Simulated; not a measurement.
Computed results, one entry a study.

**RbBr (Fm-3m): thermal expansion under pressure**

It takes space group Fm-3m (No. 225, cubic). Conventional cell: a = 6.604 Å, b = 6.604 Å, c = 6.604 Å, α = 90.00°, β = 90.00°, γ = 90.00°. Nearest to Rb lie 6 Br at 3.30 Å. Nearest to Br lie 6 Rb at 3.30 Å. Farther neighbours and most contacts between anions are not listed.

| Quantity | Value |
| --- | --- |
| method | DFT RPBE, scalar-relativistic, plane waves, PAW |
| program | unnamed code |
| settings of one run | cutoff 487.2 eV, 8×8×8 k-mesh, fixed occupations, highest temperature 500 K, 4×4×4 q-mesh |
| cost | 9 runs, 11 min in all on 4 threads of Arm Neoverse V2, shared host (the runs of this entry) |
| notes | The database entry behind the starting cell differs from later determinations by our own check (about 0.5 % short). The program’s warnings: thermal expansion settings. The study on the 4×4×4 q-mesh at 20 GPa stopped because modes went imaginary in one of its cells, a sign that the phase is near an instability or that the meshes are too coarse for it. |
| settings of these figures | RPBE, 487.2 eV, k 8×8×8, q 4×4×4, 5 GPa |
| volume expansion coefficient at 298 K | 40.42 1e-6/K |
| C_P at 298 K | 24.83 J/mol-atom/K |
| entropy at 298 K | 49.86 J/mol-atom/K |
| isothermal bulk modulus at 298 K | 27.41 GPa |
| Grüneisen parameter at 298 K | 0.9904 |
| volume at 298 K | 36.42 Å³/atom |
| principal linear expansion coefficients at 298 K | 13.47, 13.47, 13.47 1e-6/K |

Near room temperature and at 5 GPa RbBr expands by 40.4 × 10⁻⁶/K in volume by RPBE, with C_P = 24.8 J/(mol K) per mole of atoms and B_T = 27.4 GPa. At low temperature the volume shrinks on warming, because modes with negative Grüneisen parameters outweigh the rest; the coefficient turns positive near 30 K.

[Hosts, paths, dates, database ids (printed as entryN), source tags and the programs' standing remarks are cut or masked in the printed files.]

[A step with changed settings may run another functional than the one named; its input shows which.]
